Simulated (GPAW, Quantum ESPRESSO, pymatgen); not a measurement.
# Which functional reproduces the cell of Cs2SnI6?

A determination of Cs2SnI6 (doi:10.1021/ic401215x, 2013; from the Crystallography Open Database) has the symmetry Fm-3m by its coordinates and, in the standard setting, a = 11.6276 Å, at 293 K. No second independent entry passed a screen for date, conditions and known doubts. An edge of 11.6416 Å at 300 K is reported in pmc:9919842. The calculations give a static lattice, without the thermal and zero-point expansion that the measured cell holds, so a cell somewhat smaller than measured can be the better one. The base settings aren't converged: a higher cutoff moves the PBE volume by -1.5 %. How near does each level of theory come, and at what cost?

Calculated with Quantum ESPRESSO 7.5; plane-wave DFT, scalar-relativistic, without spin-orbit coupling; levels PBE, PBEsol, vdW-DF-cx, rVV10, rev-vdW-DF2 and PBE-D3(BJ), program as each step says.

### Step 1. Starting point

It takes space group Fm-3m (No. 225, cubic). The conventional cell has a = 11.628 Å, b = 11.628 Å, c = 11.628 Å, α = 90.00°, β = 90.00°, γ = 90.00°. Cs has 12 I at 4.11 Å nearest. Nearest to Sn lie 6 I at 2.85 Å. I has 1 Sn at 2.85 Å and 4 Cs at 4.11 Å nearest. Farther neighbours and most contacts between anions are not listed.

### Step 2. PBE, the base run (Quantum ESPRESSO, GBRV 1.5 ultrasoft)

The work starts with PBE at the base settings of this series. The cutoff is 544 eV.

File pw.in:

```
&control
  calculation = 'vc-relax'
  pseudo_dir = './'
  outdir = './tmp'
  disk_io = 'none'
  tstress = .true.
  tprnfor = .true.
  forc_conv_thr = 3.89e-04
  etot_conv_thr = 1.0e-4
  nstep = 60
/
&system
  ibrav = 0
  nat = 9
  ntyp = 3
  ecutwfc = 40
  ecutrho = 240
  occupations = 'smearing'
  smearing = 'fd'
  degauss = 0.00367
/
&electrons
  conv_thr = 4.5e-08
  mixing_beta = 0.4
  electron_maxstep = 120
/
&ions
/
&cell
  press_conv_thr = 0.15
/
ATOMIC_SPECIES
  Cs 132.905 cs_pbe_v1.uspp.F.UPF
  Sn 118.710 sn_pbe_v1.4.uspp.F.UPF
  I 126.904 i_pbe_v1.uspp.F.UPF
CELL_PARAMETERS angstrom
  0.00000000 5.81380000 5.81380000
  5.81380000 0.00000000 5.81380000
  5.81380000 5.81380000 0.00000000
ATOMIC_POSITIONS crystal
  Cs 0.25000000 0.25000000 0.25000000
  Cs 0.75000000 0.75000000 0.75000000
  Sn 0.00000000 0.00000000 0.00000000
  I 0.75464000 0.24536000 0.24536000
  I 0.24536000 0.75464000 0.24536000
  I 0.24536000 0.75464000 0.75464000
  I 0.75464000 0.24536000 0.75464000
  I 0.24536000 0.24536000 0.75464000
  I 0.75464000 0.75464000 0.24536000
K_POINTS automatic
  4 4 4 0 0 0
```

Launch:

```bash
$ OMP_NUM_THREADS=1 mpirun -n 4 pw.x -nk 4 -in pw.in > pw.x.log
```

Log:

```text
Program PWSCF v.7.5 starts

     This program is part of the open-source Quantum ESPRESSO suite
     for quantum simulation of materials; please cite
         "P. Giannozzi et al., J. Phys.:Condens. Matter 21 395502 (2009);
         "P. Giannozzi et al., J. Phys.:Condens. Matter 29 465901 (2017);
         "P. Giannozzi et al., J. Chem. Phys. 152 154105 (2020);
          URL
     in publications or presentations arising from this work. More details at

     Parallel version (MPI & OpenMP), running on       4 processor cores
     Number of MPI processes:                 4
     Threads/MPI process:                     1

     MPI processes distributed on     1 nodes
     44394 MiB available memory on the printing compute node when the environment starts

     Current dimensions of program PWSCF are:
     Max number of different atomic species (ntypx) = 10
     Max number of k-points (npk) =  40000
     Max angular momentum in pseudopotentials (lmaxx) =  4
     Message from routine setup:
     using ibrav=0 with symmetry is DISCOURAGED, use correct ibrav instead

     K-points division:     npool     =       4
     Subspace diagonalization in iterative solution of the eigenvalue problem:
     a serial algorithm will be used

     G-vector sticks info
     --------------------
     sticks:   dense  smooth     PW     G-vecs:    dense   smooth      PW
     Sum        4009    2677    745               166311    90777   13323

     Using Slab Decomposition

     bravais-lattice index     =            0
     lattice parameter (alat)  =      15.5372  a.u.
     unit-cell volume          =    2652.2036 (a.u.)^3
     number of atoms/cell      =            9
     number of atomic types    =            3
     number of electrons       =        74.00
     number of Kohn-Sham states=           44
     kinetic-energy cutoff     =      40.0000  Ry
     charge density cutoff     =     240.0000  Ry
     scf convergence threshold =      4.5E-08
     mixing beta               =       0.4000
     number of iterations used =            8  plain     mixing
     energy convergence thresh.=      1.0E-04
     force convergence thresh. =      3.9E-04
     press convergence thresh. =      1.5E-01
     Exchange-correlation= SLA  PW   PBE  PBE
                           (   1   4   3   4   0   0   0)
     nstep                     =           60

     celldm(1)=  15.537243  celldm(2)=   0.000000  celldm(3)=   0.000000
     celldm(4)=   0.000000  celldm(5)=   0.000000  celldm(6)=   0.000000

     crystal axes: (cart. coord. in units of alat)
               a(1) = (   0.000000   0.707107   0.707107 )
               a(2) = (   0.707107   0.000000   0.707107 )
               a(3) = (   0.707107   0.707107   0.000000 )

     reciprocal axes: (cart. coord. in units 2 pi/alat)
               b(1) = ( -0.707107  0.707107  0.707107 )
               b(2) = (  0.707107 -0.707107  0.707107 )
               b(3) = (  0.707107  0.707107 -0.707107 )

     PseudoPot. # 1 for Cs read from file:
     ./cs_pbe_v1.uspp.F.UPF
     Pseudo is Ultrasoft + core correction, Zval =  9.0
     Generated by new atomic code, or converted to UPF format
     Using radial grid of  905 points,  6 beta functions with:
                l(1) =   0
                l(2) =   0
                l(3) =   1
                l(4) =   1
                l(5) =   2
                l(6) =   2
     Q(r) pseudized with  6 coefficients,  rinner =    1.500   1.500   1.500
                                                       1.500   1.500

     PseudoPot. # 2 for Sn read from file:
     ./sn_pbe_v1.4.uspp.F.UPF
     Pseudo is Ultrasoft + core correction, Zval = 14.0
     Generated by new atomic code, or converted to UPF format
     Using radial grid of  891 points,  6 beta functions with:
                l(1) =   0
                l(2) =   0
                l(3) =   1
                l(4) =   1
[...]
Q(r) pseudized with  8 coefficients,  rinner =    1.350   1.350   1.350
                                                       1.350   1.350

     PseudoPot. # 3 for I  read from file:
     ./i_pbe_v1.uspp.F.UPF
     Pseudo is Ultrasoft + core correction, Zval =  7.0
     Generated by new atomic code, or converted to UPF format
     Using radial grid of  893 points,  6 beta functions with:
[...]
Q(r) pseudized with  8 coefficients,  rinner =    1.500   1.500   1.500
                                                       1.500   1.500

     atomic species   valence    mass     pseudopotential
     Cs                9.00   132.90500     Cs( 1.00)
     Sn               14.00   118.71000     Sn( 1.00)
     I                 7.00   126.90400     I ( 1.00)

     48 Sym. Ops., with inversion, found

   Cartesian axes

     site n.     atom                  positions (alat units)
         1        Cs     tau(   1) = (   0.3535534   0.3535534   0.3535534  )
         2        Cs     tau(   2) = (   1.0606602   1.0606602   1.0606602  )
         3        Sn     tau(   3) = (   0.0000000   0.0000000   0.0000000  )
         4        I      tau(   4) = (   0.3469914   0.7071068   0.7071068  )
         5        I      tau(   5) = (   0.7071068   0.3469914   0.7071068  )
[...]
Using radial grid of  905 points,  6 beta functions with:
[...]
Q(r) pseudized with  6 coefficients,  rinner =    1.500   1.500   1.500
                                                       1.500   1.500

     PseudoPot. # 2 for Sn read from file:
     ./sn_pbe_v1.4.uspp.F.UPF
     Pseudo is Ultrasoft + core correction, Zval = 14.0
     Generated by new atomic code, or converted to UPF format
     Using radial grid of  891 points,  6 beta functions with:
[...]
Q(r) pseudized with  8 coefficients,  rinner =    1.350   1.350   1.350
                                                       1.350   1.350

     PseudoPot. # 3 for I  read from file:
     ./i_pbe_v1.uspp.F.UPF
     Pseudo is Ultrasoft + core correction, Zval =  7.0
     Generated by new atomic code, or converted to UPF format
     Using radial grid of  893 points,  6 beta functions with:
[...]
l(2) =   0
                l(3) =   1
                l(4) =   1
                l(5) =   2
                l(6) =   2
     Q(r) pseudized with  8 coefficients,  rinner =    1.500   1.500   1.500
                                                       1.500   1.500

     atomic species   valence    mass     pseudopotential
     Cs                9.00   132.90500     Cs( 1.00)
     Sn               14.00   118.71000     Sn( 1.00)
     I                 7.00   126.90400     I ( 1.00)

     48 Sym. Ops., with inversion, found

   Cartesian axes

     site n.     atom                  positions (alat units)
         1        Cs     tau(   1) = (   0.3654073   0.3654073   0.3654073  )
         2        Cs     tau(   2) = (   1.0962218   1.0962218   1.0962218  )
         3        Sn     tau(   3) = (  -0.0000000   0.0000000   0.0000000  )
         4        I      tau(   4) = (   0.3541573   0.7308145   0.7308145  )
         5        I      tau(   5) = (   0.7308145   0.3541573   0.7308145  )
         6        I      tau(   6) = (   1.1074717   0.7308145   0.7308145  )
         7        I      tau(   7) = (   0.7308145   1.1074717   0.7308145  )
         8        I      tau(   8) = (   0.7308145   0.7308145   0.3541573  )
         9        I      tau(   9) = (   0.7308145   0.7308145   1.1074717  )

     number of k points=     8  Fermi-Dirac smearing, width (Ry)=  0.0037
     [... k-point list left out ...]

     Dense  grid:   184007 G-vectors     FFT dimensions: (  80,  80,  80)

     Smooth grid:    99965 G-vectors     FFT dimensions: (  72,  72,  72)

     Estimated max dynamical RAM per process >     332.86 MB

     Estimated total dynamical RAM >       1.17 GB

     Check: negative core charge=   -0.000001

     Initial potential from superposition of free atoms

     starting charge      72.9205, renormalised to      74.0000
     Starting wfcs are   59 randomized atomic wfcs

[...]
per-process dynamical memory:   174.2 Mb

     Self-consistent Calculation

[...]
total energy              =    -679.88785557 Ry
[...]
iteration #  6     ecut=    40.00 Ry     beta= 0.40
     Davidson diagonalization with overlap
     ethr =  9.82E-08,  avg # of iterations =  2.8

     total cpu time spent up to now is      414.5 secs

     total energy              =    -679.88787694 Ry
     estimated scf accuracy    <       0.00000596 Ry

     iteration #  7     ecut=    40.00 Ry     beta= 0.40
     Davidson diagonalization with overlap
     ethr =  8.06E-09,  avg # of iterations =  4.2

     total cpu time spent up to now is      419.5 secs

     total energy              =    -679.88787989 Ry
     estimated scf accuracy    <       0.00000059 Ry

     iteration #  8     ecut=    40.00 Ry     beta= 0.40
     Davidson diagonalization with overlap
     ethr =  7.91E-10,  avg # of iterations =  5.6

     total cpu time spent up to now is      425.7 secs

     total energy              =    -679.88788046 Ry
     estimated scf accuracy    <       0.00000011 Ry

     iteration #  9     ecut=    40.00 Ry     beta= 0.40
     Davidson diagonalization with overlap
     ethr =  1.48E-10,  avg # of iterations =  4.1

     total cpu time spent up to now is      430.9 secs

     total energy              =    -679.88788050 Ry
     estimated scf accuracy    <          4.9E-09 Ry

     iteration # 10     ecut=    40.00 Ry     beta= 0.40
     Davidson diagonalization with overlap
     ethr =  6.57E-12,  avg # of iterations =  5.1

     total cpu time spent up to now is      436.0 secs

     End of self-consistent calculation
     [... eigenvalues left out ...]
     the Fermi energy is     2.6724 ev

!    total energy              =    -679.88788051 Ry
     estimated scf accuracy    <          3.3E-10 Ry
     smearing contrib. (-TS)   =      -0.00026678 Ry
     internal energy E=F+TS    =    -679.88761372 Ry

     The total energy is F=E-TS. E is the sum of the following terms:
     one-electron contribution =    -151.83812632 Ry
     hartree contribution      =     105.68437419 Ry
     xc contribution           =    -393.93674825 Ry
     ewald contribution        =    -239.79711335 Ry

     convergence has been achieved in  10 iterations

     Forces acting on atoms (cartesian axes, Ry/au):

[...]
atom    5 type  3   force =    -0.00000000    0.00004669    0.00000000
     atom    6 type  3   force =    -0.00004669   -0.00000000    0.00000000
     atom    7 type  3   force =     0.00000000   -0.00004669   -0.00000000
     atom    8 type  3   force =    -0.00000000    0.00000000    0.00004669
     atom    9 type  3   force =     0.00000000   -0.00000000   -0.00004669

     Total force =     0.000114     Total SCF correction =     0.000004

     Computing stress (Cartesian axis) and pressure

          total   stress  (Ry/bohr**3)                   (kbar)     P=        0.14
   0.00000094   0.00000000   0.00000000            0.14        0.00        0.00
   0.00000000   0.00000094   0.00000000            0.00        0.14        0.00
   0.00000000   0.00000000   0.00000094            0.00        0.00        0.14

     Message from routine punch:
     Nothing written, as per user request (disk_io='none')

     [... timings left out ...]
=------------------------------------------------------------------------------=
   JOB DONE.
=------------------------------------------------------------------------------=
```

The job ended after 7.4 min (4 MPI ranks of Arm Neoverse V1, shared host; peak memory 1.4 GiB; 29 min of CPU time).

The steps of the relaxation:

| step | energy less that of the first step (eV) | largest force (eV/Å) | volume (Å³) |
| --- | --- | --- | --- |
| 1 | 0.0000 | 0.3007 | 393.02 |
| 2 | -0.0376 | 0.2102 | 396.17 |
| 3 | -0.0685 | 0.1234 | 399.66 |
| 4 | -0.0989 | 0.0118 | 404.94 |
| 5 | -0.1176 | 0.1194 | 412.77 |
| 6 | -0.1207 | 0.1359 | 414.94 |
| 7 | -0.1250 | 0.1410 | 417.32 |
| 8 | -0.1320 | 0.1363 | 420.92 |
| 9 | -0.1417 | 0.1118 | 426.35 |
| 10 | -0.1508 | 0.0450 | 434.59 |
| 11 | -0.1517 | 0.0156 | 435.37 |
| 12 | -0.1519 | 0.0015 | 434.66 |
| 13 | -0.1519 | 0.0010 | 433.89 |
| 14 | -0.1557 | 0.0012 | 433.89 |

| conventional cell, symmetrised | before | after | change |
| --- | --- | --- | --- |
| a (Å) | 11.628 | 12.017 | +3.4 % |
| b (Å) | 11.628 | 12.017 | +3.4 % |
| c (Å) | 11.628 | 12.017 | +3.4 % |
| volume (Å³/atom) | 43.67 | 48.21 | +10.4 % |

The atoms that moved most (Å, as changes of fractional coordinates times the final cell):

| atom | dx | dy | dz | length |
| --- | --- | --- | --- | --- |
| I4 | -0.037 | 0.000 | 0.000 | 0.037 |
| I5 | 0.000 | -0.037 | 0.000 | 0.037 |
| I8 | 0.000 | 0.000 | -0.037 | 0.037 |
| I6 | 0.037 | 0.000 | 0.000 | 0.037 |
| I7 | 0.000 | 0.037 | 0.000 | 0.037 |
| I9 | 0.000 | 0.000 | 0.037 | 0.037 |

Final coordinates:

```xyz
9
Lattice="0.0000 6.0087 6.0087 6.0087 0.0000 6.0087 6.0087 6.0087 0.0000" Properties=species:S:1:pos:R:3 pbc="T T T"
Cs    3.0044    3.0044    3.0044
Cs    9.0131    9.0131    9.0131
Sn    0.0000    0.0000    0.0000
I     2.9119    6.0087    6.0087
I     6.0087    2.9119    6.0087
I     9.1056    6.0087    6.0087
I     6.0087    9.1056    6.0087
I     6.0087    6.0087    2.9119
I     6.0087    6.0087    9.1056
```

Quantum ESPRESSO ends a cell relaxation with one calculation on a basis chosen anew, whose energy isn't comparable with those of the walk. The program keeps the symmetry of the start, so no distortion to lower symmetry was tested.

Conventional cell: a = 12.0175 Å (+3.35 %); volume 48.210 Å³ an atom.

PBE: volume error +10.4 %.

### Step 3. PBEsol

PBEsol weakens the gradient correction of PBE to suit densely packed solids, so it should fall between LDA and PBE.

pw.in: that of step 2 with these lines changed.

```diff
@@ -32,5 +32,5 @@
 ATOMIC_SPECIES
-  Cs 132.905 cs_pbe_v1.uspp.F.UPF
-  Sn 118.710 sn_pbe_v1.4.uspp.F.UPF
-  I 126.904 i_pbe_v1.uspp.F.UPF
+  Cs 132.905 cs_pbesol_v1.uspp.F.UPF
+  Sn 118.710 sn_pbesol_v1.4.uspp.F.UPF
+  I 126.904 i_pbesol_v1.uspp.F.UPF
 CELL_PARAMETERS angstrom
```

Log:

```text
[banner, memory and clock lines left out]
Program PWSCF v.7.5 starts

          URL

     Message from routine setup:
     using ibrav=0 with symmetry is DISCOURAGED, use correct ibrav instead

     G-vector sticks info

     bravais-lattice index     =            0
     lattice parameter (alat)  =      15.5372  a.u.
     unit-cell volume          =    2652.2036 (a.u.)^3
     number of atoms/cell      =            9
[...]
Total force =     0.000704     Total SCF correction =     0.000011

     Computing stress (Cartesian axis) and pressure

          total   stress  (Ry/bohr**3)                   (kbar)     P=        0.03
[...]
0.00000000   0.00000021   0.00000000            0.00        0.03        0.00
  -0.00000000  -0.00000000   0.00000021           -0.00       -0.00        0.03

     Message from routine punch:
     Nothing written, as per user request (disk_io='none')

     [... timings left out ...]
[key lines of the parts left out:]
!    total energy              =    -676.07361733 Ry
the Fermi energy is     3.6629 ev
convergence has been achieved in  11 iterations
```

It took 6.1 min on 4 MPI ranks; peak memory 1.4 GiB.

Conventional cell: a = 11.5349 Å (-0.80 %); volume 42.633 Å³ an atom.

PBEsol: volume error -2.4 %, against +10.4 % for PBE; the edges move by 4.02 % at most.

### Step 4. vdW-DF-cx

vdW-DF-cx is a nonlocal functional that holds dispersion in the density itself; it runs on the PBE potentials.

pw.in: that of step 3 with these lines changed.

```diff
@@ -20,2 +20,3 @@
   degauss = 0.00367
+  input_dft = 'vdw-df-cx'
 /
@@ -32,5 +33,5 @@
 ATOMIC_SPECIES
-  Cs 132.905 cs_pbesol_v1.uspp.F.UPF
-  Sn 118.710 sn_pbesol_v1.4.uspp.F.UPF
-  I 126.904 i_pbesol_v1.uspp.F.UPF
+  Cs 132.905 cs_pbe_v1.uspp.F.UPF
+  Sn 118.710 sn_pbe_v1.4.uspp.F.UPF
+  I 126.904 i_pbe_v1.uspp.F.UPF
 CELL_PARAMETERS angstrom
```

Log:

```text
[banner, memory and clock lines left out]
Program PWSCF v.7.5 starts

          URL

     IMPORTANT: XC functional enforced from input :
     Exchange-correlation= VDW-DF-CX
                           (   1   4  27   0   1   0   0)
     Any further DFT definition will be discarded
     Please, verify this is what you really want

     Message from routine setup:
     using ibrav=0 with symmetry is DISCOURAGED, use correct ibrav instead

[...]
-0.00000000  -0.00000000   0.00000027           -0.00       -0.00        0.04

     Message from routine punch:
     Nothing written, as per user request (disk_io='none')

     [... timings left out ...]
Note: The following floating-point exceptions are signalling: IEEE_UNDERFLOW_FLAG
Note: The following floating-point exceptions are signalling: IEEE_UNDERFLOW_FLAG
Note: The following floating-point exceptions are signalling: IEEE_UNDERFLOW_FLAG
Note: The following floating-point exceptions are signalling: IEEE_UNDERFLOW_FLAG
[key lines of the parts left out:]
!    total energy              =    -677.67473367 Ry
the Fermi energy is     3.5982 ev
convergence has been achieved in  11 iterations
```

The job ended after 9.1 min (4 MPI ranks; peak memory 2.1 GiB; 36 min of CPU time).

Conventional cell: a = 11.5644 Å (-0.54 %); volume 42.960 Å³ an atom.

vdW-DF-cx: volume error -1.6 %, against +10.4 % for PBE; the edges move by 3.77 % at most.

### Step 5. rVV10

rVV10 joins a stiff exchange to a nonlocal correlation term; it runs on the PBE potentials.

pw.in: that of step 4 with these lines changed.

```diff
@@ -20,3 +20,3 @@
   degauss = 0.00367
-  input_dft = 'vdw-df-cx'
+  input_dft = 'rvv10'
 /
```

Log:

```text
[banner, memory and clock lines left out]
Program PWSCF v.7.5 starts

          URL

     IMPORTANT: XC functional enforced from input :
     Exchange-correlation= RVV10
                           (   1   4  13   4  26   0   0)
     Any further DFT definition will be discarded
     Please, verify this is what you really want

     Message from routine setup:
     using ibrav=0 with symmetry is DISCOURAGED, use correct ibrav instead

     G-vector sticks info
[...]
Total force =     0.000406     Total SCF correction =     0.000002

     Computing stress (Cartesian axis) and pressure

          total   stress  (Ry/bohr**3)                   (kbar)     P=       -0.01
[...]
0.00000000  -0.00000006   0.00000000            0.00       -0.01        0.00
   0.00000000   0.00000000  -0.00000006            0.00        0.00       -0.01

     Message from routine punch:
     Nothing written, as per user request (disk_io='none')

     [... timings left out ...]
[key lines of the parts left out:]
!    total energy              =    -681.61700274 Ry
the Fermi energy is     3.5809 ev
convergence has been achieved in  11 iterations
```

Run time: 9.2 min. Hardware: 4 MPI ranks; peak memory 2.1 GiB.

Conventional cell: a = 11.6166 Å (-0.09 %); volume 43.545 Å³ an atom.

rVV10: volume error -0.3 %, against +10.4 % for PBE; the edges move by 3.34 % at most.

(Part 1 of 2 ends here.)

[Logs are printed without paths, hosts, clocks, repeated set-up lines and the standing remarks that a program may print on its own settings, such as how far it seeks lower states.]

[Hosts, paths, dates, database ids (printed as entryN), source tags and the programs' standing remarks are cut or masked in the printed files.]

[Quantum ESPRESSO's closing line is left out.]
